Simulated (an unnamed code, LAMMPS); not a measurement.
**Ionic liquid ethylpyridinium BF4- at 350 K (161 atoms), the geometry as built**

7 ethylpyridinium, 7 BF4- placed at random, at 1.25 g/cm³; overlaps pushed apart, then 10 ps at 700 K with stiff harmonic cages for PF6 and BF4 with UFF radii; MMFF94 bonds, angles, torsions, charges and radii (Halgren, J. Comput. Chem. 17, 490 (1996)) in harmonic and 12-6 forms; charges of ions scaled by 0.8. Snapshot after 30 ps at 350 K and fixed volume.

This is the geometry as built. Method: Kohn-Sham DFT, LDA, PAW (set soft_2), plane waves (unnamed code); cutoff 420 eV, Γ point, fixed occupations; density 1.25 g/cm³.

Cell vectors (Å):

```
12.194 0.000 0.000
0.000 12.194 0.000
0.000 0.000 12.194
```

Positions (Å):

```
1 C 9.753 10.834 4.217
2 C 9.329 11.484 5.432
3 N 9.307 10.446 6.495
4 C 8.226 9.730 6.592
5 C 8.062 8.800 7.682
6 C 9.092 8.681 8.538
7 C 10.304 9.380 8.435
8 C 10.329 10.235 7.354
9 H 10.808 11.045 4.089
10 H 9.167 11.283 3.443
11 H 9.546 9.781 4.117
12 H 9.878 0.251 5.631
13 H 8.282 11.792 5.388
14 H 7.540 9.731 5.661
15 H 7.147 8.185 7.735
16 H 8.927 8.007 9.355
17 H 11.090 9.154 9.059
18 H 11.199 10.892 7.122
19 C 11.568 4.531 3.126
20 C 12.082 3.732 4.312
21 N 1.302 3.405 3.894
22 C 2.264 4.275 4.181
23 C 3.606 3.985 3.870
24 C 3.969 2.729 3.341
25 C 2.923 1.837 3.049
26 C 1.613 2.210 3.447
27 H 11.391 3.879 2.297
28 H 0.114 5.203 2.813
29 H 10.724 5.150 3.335
30 H 0.005 4.403 5.175
31 H 11.524 2.822 4.491
32 H 1.994 5.236 4.608
33 H 4.475 4.638 4.052
34 H 4.992 2.507 3.128
35 H 3.057 0.809 2.639
36 H 0.836 1.437 3.184
37 C 11.286 11.243 0.628
38 C 10.523 11.563 11.580
39 N 10.187 0.825 11.839
40 C 11.144 1.717 11.434
41 C 10.868 3.074 11.683
42 C 9.633 3.454 0.072
43 C 8.674 2.479 0.373
44 C 9.008 1.155 0.148
45 H 11.900 10.334 0.584
46 H 10.563 10.971 1.344
47 H 11.945 12.118 1.016
48 H 11.162 11.458 10.734
49 H 9.563 10.959 11.605
50 H 12.088 1.332 11.008
51 H 11.509 3.868 11.359
52 H 9.323 4.496 0.239
53 H 7.713 2.619 0.732
54 H 8.339 0.318 0.467
55 C 8.149 4.474 8.948
56 C 9.295 4.038 8.066
57 N 9.784 5.101 7.190
58 C 9.063 5.605 6.122
59 C 9.545 6.665 5.374
60 C 10.858 7.029 5.560
61 C 11.598 6.531 6.650
62 C 11.061 5.561 7.357
63 H 8.560 5.284 9.513
64 H 7.653 3.636 9.481
65 H 7.329 4.950 8.452
66 H 10.116 3.644 8.728
67 H 8.958 3.201 7.485
68 H 7.958 5.285 6.190
69 H 8.882 6.964 4.570
70 H 11.333 7.662 4.816
71 H 0.414 6.887 6.888
72 H 11.400 5.287 8.342
73 C 3.705 11.490 5.495
74 C 4.561 11.652 6.698
75 N 4.697 0.874 7.056
76 C 5.290 1.636 6.106
77 C 5.311 3.004 6.361
78 C 4.515 3.546 7.307
79 C 3.820 2.724 8.184
80 C 3.994 1.379 8.098
81 H 3.701 0.185 4.811
82 H 2.785 11.437 5.969
83 H 3.811 10.551 4.967
84 H 4.120 11.201 7.622
85 H 5.539 11.238 6.512
86 H 5.763 1.226 5.283
87 H 5.862 3.605 5.709
88 H 4.417 4.581 7.411
89 H 3.152 3.119 8.930
90 H 3.556 0.600 8.785
91 C 6.110 5.816 2.185
92 C 7.075 6.533 1.243
93 N 6.267 6.717 12.166
94 C 5.865 7.943 11.753
95 C 5.249 8.255 10.541
96 C 5.025 7.087 9.732
97 C 5.180 5.777 10.232
98 C 5.828 5.687 11.458
99 H 5.036 5.677 1.949
100 H 6.195 6.402 3.075
101 H 6.400 4.810 2.259
102 H 7.521 7.438 1.609
103 H 7.807 5.797 1.006
104 H 6.261 8.814 0.153
105 H 5.213 9.372 10.287
106 H 4.511 7.226 8.799
107 H 4.939 4.911 9.668
108 H 6.113 4.647 11.873
109 C 1.677 7.697 1.965
110 C 2.812 7.621 1.028
111 N 2.379 8.172 12.008
112 C 1.958 7.325 11.037
113 C 1.535 7.853 9.836
114 C 1.586 9.235 9.737
115 C 1.769 10.093 10.795
116 C 2.311 9.550 11.987
117 H 0.680 7.512 1.542
118 H 1.548 8.678 2.357
119 H 1.860 7.030 2.797
120 H 3.709 8.045 1.441
121 H 3.179 6.556 0.884
122 H 1.810 6.292 11.177
123 H 1.364 7.220 9.020
124 H 1.121 9.596 8.821
125 H 1.572 11.095 10.604
126 H 2.624 10.151 0.631
127 B 3.114 7.609 5.885
128 F 4.258 7.299 4.987
129 F 1.864 7.660 5.276
130 F 3.483 8.657 6.796
131 F 2.902 6.579 6.913
132 B 7.526 0.037 9.142
133 F 6.361 11.417 9.012
134 F 7.380 1.116 10.071
135 F 7.767 0.625 7.874
136 F 8.669 11.491 9.458
137 B 8.549 2.808 3.645
138 F 8.646 2.622 5.077
139 F 7.348 2.184 3.224
140 F 9.465 1.921 3.111
141 F 8.603 4.189 3.320
142 B 10.382 7.464 12.001
143 F 11.280 6.567 11.438
144 F 9.087 7.133 11.362
145 F 10.608 8.721 11.339
146 F 10.222 7.271 1.125
147 B 0.175 1.695 7.183
148 F 11.025 2.165 7.083
149 F 0.470 0.960 8.400
150 F 0.945 2.852 7.108
151 F 0.469 0.834 6.130
152 B 6.228 10.179 2.809
153 F 6.153 11.173 3.785
154 F 4.876 9.978 2.376
155 F 6.570 9.114 3.625
156 F 7.212 10.287 1.771
157 B 2.337 3.216 12.038
158 F 3.297 2.262 11.880
159 F 2.831 4.374 0.568
160 F 1.213 2.935 0.639
161 F 2.116 3.810 10.721
```

Q: Give the force and the charge of every atom.

Columns: atom, q, fx, fy, fz (forces in eV/Å, q the Löwdin charge in e).

```
1 -0.52 0.743 0.251 -1.274
2 -0.17 -0.881 0.179 1.587
3 0.12 1.196 0.946 1.296
4 0.03 -2.571 -2.605 -0.104
5 -0.11 -0.409 1.714 -3.047
6 -0.06 0.902 -0.208 1.341
7 -0.11 -3.528 0.136 -3.180
8 0.01 1.687 1.485 0.044
9 0.21 0.571 -0.230 -0.524
10 0.24 -0.158 0.545 -1.220
11 0.20 -0.152 -0.776 0.264
12 0.25 0.007 -0.842 0.616
13 0.23 -0.304 0.149 -0.081
14 0.23 0.474 0.331 1.400
15 0.22 0.286 0.323 0.019
16 0.24 0.277 -0.610 0.994
17 0.24 1.939 -0.175 1.612
18 0.23 -0.323 -0.267 0.259
19 -0.50 -0.185 -1.025 1.040
20 -0.16 1.284 1.381 -1.638
21 0.13 -0.850 -0.598 1.836
22 0.01 2.347 0.410 -0.755
23 -0.11 -0.283 -0.981 -0.023
24 -0.07 -2.501 0.368 -0.195
25 -0.10 -0.402 0.642 1.180
26 0.03 0.792 -2.386 -2.265
27 0.22 -0.455 -0.558 -0.792
28 0.21 1.575 1.275 -0.578
29 0.22 -1.164 0.156 0.296
30 0.20 -0.149 -0.469 0.310
31 0.24 -0.167 -0.450 0.375
32 0.23 -0.224 0.239 0.206
33 0.22 -0.758 0.471 0.245
34 0.24 0.997 -0.269 -0.191
35 0.23 0.097 0.752 0.188
36 0.23 0.172 1.128 0.678
37 -0.49 1.994 0.355 0.468
38 -0.16 -1.172 0.916 2.516
39 0.11 1.176 -0.874 -2.247
40 0.01 -1.515 1.296 1.178
41 -0.11 -1.341 -0.966 0.108
42 -0.07 -0.568 -1.092 -0.337
43 -0.10 3.013 -0.648 -1.160
44 0.05 -0.448 -0.191 0.549
45 0.20 0.174 -0.060 -0.464
46 0.22 -0.977 0.009 1.665
47 0.17 -0.925 -1.212 -0.576
48 0.22 0.034 0.122 -1.372
49 0.23 1.019 0.647 -0.764
50 0.24 -0.485 0.158 -0.009
51 0.25 0.858 0.354 -0.113
52 0.21 0.591 0.094 -0.147
53 0.25 -1.925 0.780 1.010
54 0.24 0.393 0.459 -0.427
55 -0.51 0.381 -0.140 -0.293
56 -0.19 -0.503 -0.149 0.821
57 0.11 0.590 0.647 -2.058
58 0.05 -1.499 -0.676 3.019
59 -0.12 -0.021 -1.750 0.196
60 -0.07 0.610 0.132 0.043
61 -0.11 0.533 1.805 -2.484
62 0.01 -2.685 -1.592 2.855
63 0.21 0.075 0.535 1.580
64 0.23 0.733 0.117 0.212
65 0.19 -0.823 0.365 -1.169
66 0.22 -0.276 0.482 -0.777
67 0.27 0.064 -0.760 -0.976
68 0.22 1.637 0.209 -0.715
69 0.25 0.087 0.537 -0.349
70 0.24 0.182 0.528 0.088
71 0.24 0.036 -0.014 -0.281
72 0.24 0.907 -0.611 0.250
73 -0.50 0.282 0.796 -0.396
74 -0.16 0.464 0.028 1.049
75 0.13 -0.251 -0.247 -1.525
76 0.01 -1.017 2.008 3.901
77 -0.12 -0.263 -1.795 -0.666
78 -0.09 -0.511 -1.369 1.190
79 -0.10 0.257 0.210 -0.051
80 0.03 0.186 -1.381 -0.407
81 0.18 0.247 -0.681 0.312
82 0.23 -2.833 0.109 0.269
83 0.24 0.593 -0.291 -0.287
84 0.20 0.359 -0.258 -0.666
85 0.22 0.864 -0.125 0.249
86 0.26 1.070 -1.351 -1.736
87 0.23 1.033 1.072 -1.224
88 0.23 -0.226 1.969 0.010
89 0.25 -0.415 0.289 0.626
90 0.23 0.315 0.885 -0.620
91 -0.53 -0.287 1.218 -0.231
92 -0.17 -3.221 -1.516 -1.565
93 0.12 -0.268 1.758 -0.426
94 0.01 1.491 1.961 0.495
95 -0.12 1.050 -1.961 0.129
96 -0.09 -1.052 0.915 1.114
97 -0.12 1.148 3.069 1.237
98 0.03 0.762 -3.160 0.163
99 0.20 0.128 0.870 -0.487
100 0.24 -0.278 -0.040 1.453
101 0.22 0.930 -1.661 0.820
102 0.25 0.021 0.914 -0.040
103 0.23 1.237 -0.321 -0.514
104 0.24 -0.335 -0.773 0.029
105 0.25 -0.297 -1.578 -0.114
106 0.24 -0.147 0.046 -1.060
107 0.24 -0.370 -0.910 -0.455
108 0.22 -0.469 1.464 -0.501
109 -0.50 -0.608 -0.604 0.544
110 -0.20 0.395 -2.683 0.813
111 0.12 0.267 1.289 -0.772
112 0.02 -0.491 2.504 -0.645
113 -0.09 1.775 1.547 2.050
114 -0.07 -1.964 -0.644 -0.862
115 -0.12 1.615 -2.591 1.348
116 -0.01 -1.428 -1.149 -3.276
117 0.21 0.074 -0.642 -0.402
118 0.22 0.218 1.297 0.664
119 0.22 -0.089 -0.273 0.600
120 0.24 0.648 1.283 0.194
121 0.21 -0.861 0.484 -0.280
122 0.27 0.499 -1.722 1.011
123 0.24 -0.549 -0.962 -1.340
124 0.23 0.407 0.605 -0.364
125 0.25 -0.135 2.194 0.130
126 0.26 0.323 -0.169 0.627
127 0.85 1.602 -1.026 1.882
128 -0.39 -2.542 0.435 1.500
129 -0.35 0.819 0.650 -0.461
130 -0.38 -0.412 0.177 -1.703
131 -0.42 0.422 -0.489 -0.961
132 0.85 0.165 0.928 -0.763
133 -0.39 0.759 0.487 0.598
134 -0.39 -0.228 -1.033 -0.408
135 -0.39 -0.317 -0.214 0.223
136 -0.37 -0.622 -0.097 0.283
137 0.83 -0.824 -1.378 1.326
138 -0.39 -0.171 0.908 -0.868
139 -0.39 -0.790 1.185 0.102
140 -0.37 1.439 0.824 -0.457
141 -0.37 0.072 -1.330 0.054
142 0.84 -1.826 -0.411 -3.620
143 -0.37 0.663 -0.150 0.390
144 -0.43 0.094 -0.277 0.572
145 -0.38 0.606 -0.181 1.632
146 -0.33 0.486 0.813 0.827
147 0.84 -0.300 0.104 0.513
148 -0.38 0.763 -0.923 0.323
149 -0.41 -0.564 0.793 -0.837
150 -0.38 0.437 -0.125 0.102
151 -0.38 -0.155 0.003 -0.157
152 0.85 -0.612 -0.427 1.103
153 -0.38 0.454 1.550 -0.737
154 -0.39 1.001 0.083 -0.832
155 -0.38 0.672 -1.669 -0.294
156 -0.38 -1.383 0.295 0.755
157 0.85 0.433 2.974 0.060
158 -0.34 -0.477 -0.428 0.399
159 -0.42 0.742 -0.227 -0.053
160 -0.36 0.175 -1.057 -1.184
161 -0.40 -0.683 -0.941 0.822
```

The force components of 1.1 eV/Å r.m.s. hold both thermal displacement and the mismatch between the potential that made the cell and DFT, above all in bond lengths inside molecules. The network of contacts between molecules at the start is that of the classical potential that made the cell, and needn't be the one that DFT or experiment would give. The functional has no dispersion term, which matters for the binding between molecules or layers, where LDA binds through overlap of densities alone. The density was typed from a rule of thumb and may lie off the real one at this temperature. Only the Γ point is sampled, in a cell whose shortest periodic width is 12 Å. The Löwdin charges lack the electrons that the projection spills, 0.034 e an atom on average.

The r.m.s. force component is 1.08 eV/Å; the longest force, 4.75 eV/Å, acts on C7.

The run (unnamed code, SCF and DOS, LDA, BH10C7NF4, 161 atoms, k-mesh 1×1×1, cutoff 420 eV) took 30 s on 4 threads of Arm Neoverse V2, shared host.

[Logs are printed without paths, hosts, clocks, repeated set-up lines and the standing remarks that a program may print on its own settings, such as how far it seeks lower states.]

[Hosts, paths, dates, database ids (printed as entryN), source tags and the programs' standing remarks are cut or masked in the printed files.]

[The MMFF94 radii named for the starting cell were scaled by 0.96; in molecules described by MMFF94, hydrogen bound to N, O or S took a small fixed 12-6 site in their place.]
